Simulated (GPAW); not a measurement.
Planning a run of GPAW 26.7.0 on SnSeS (P3m1). The input:

```python
import json
import numpy as np
from gpaw.mpi import world
from gpaw import GPAW

calc = GPAW('gs.gpw').fixed_density(kpts={'size': (6, 6, 4), 'gamma': True},
    parallel={'domain': 1, 'band': 1},
    txt='nscf.txt')
calc.diagonalize_full_hamiltonian(nbands=103)
calc.write('full.gpw', mode='all')
res = {}
kpts = calc.get_ibz_k_points()
res['kpts'] = kpts
res['eigenvalues'] = [calc.get_eigenvalues(kpt=k) for k in range(len(kpts))]
res['n_electrons'] = calc.get_number_of_electrons()

if world.rank == 0:
    with open('result.json', 'w') as f:
        json.dump(res, f, default=lambda x: x.tolist())
```

```sh
mpirun -n 4 gpaw python run.py
```

The stored states that it reads are on a 6×6×4 mesh. Symmetry: P3m1, No. 156, trigonal system. Conventional cell: a = 3.760 Å, b = 3.760 Å, c = 6.364 Å, α = 90.00°, β = 90.00°, γ = 120.00°. Sn has 3 S at 2.61 Å and 3 Se at 2.69 Å nearest. Nearest to Se lie 3 Sn at 2.69 Å. S has 3 Sn at 2.61 Å nearest. Farther neighbours and most contacts between anions are not listed.

Q: How long will it take on 4 MPI ranks of Arm Neoverse V2, shared host, and how much memory?

It took 29 s; on shared hardware allow 14 s to 58 s. Peak host memory was 1.6 GiB.

[Paths, hosts, dates, memory and timing lines, banners, echoed tables and standing remarks are left out of the program output.]

[Logs are printed without paths, hosts, clocks, repeated set-up lines and the standing remarks that a program may print on its own settings, such as how far it seeks lower states.]

[Runs of the session that timed out or met a known fault of the program may be left out.]

[Hosts, paths, dates, database ids (printed as entryN), source tags and the programs' standing remarks are cut or masked in the printed files.]
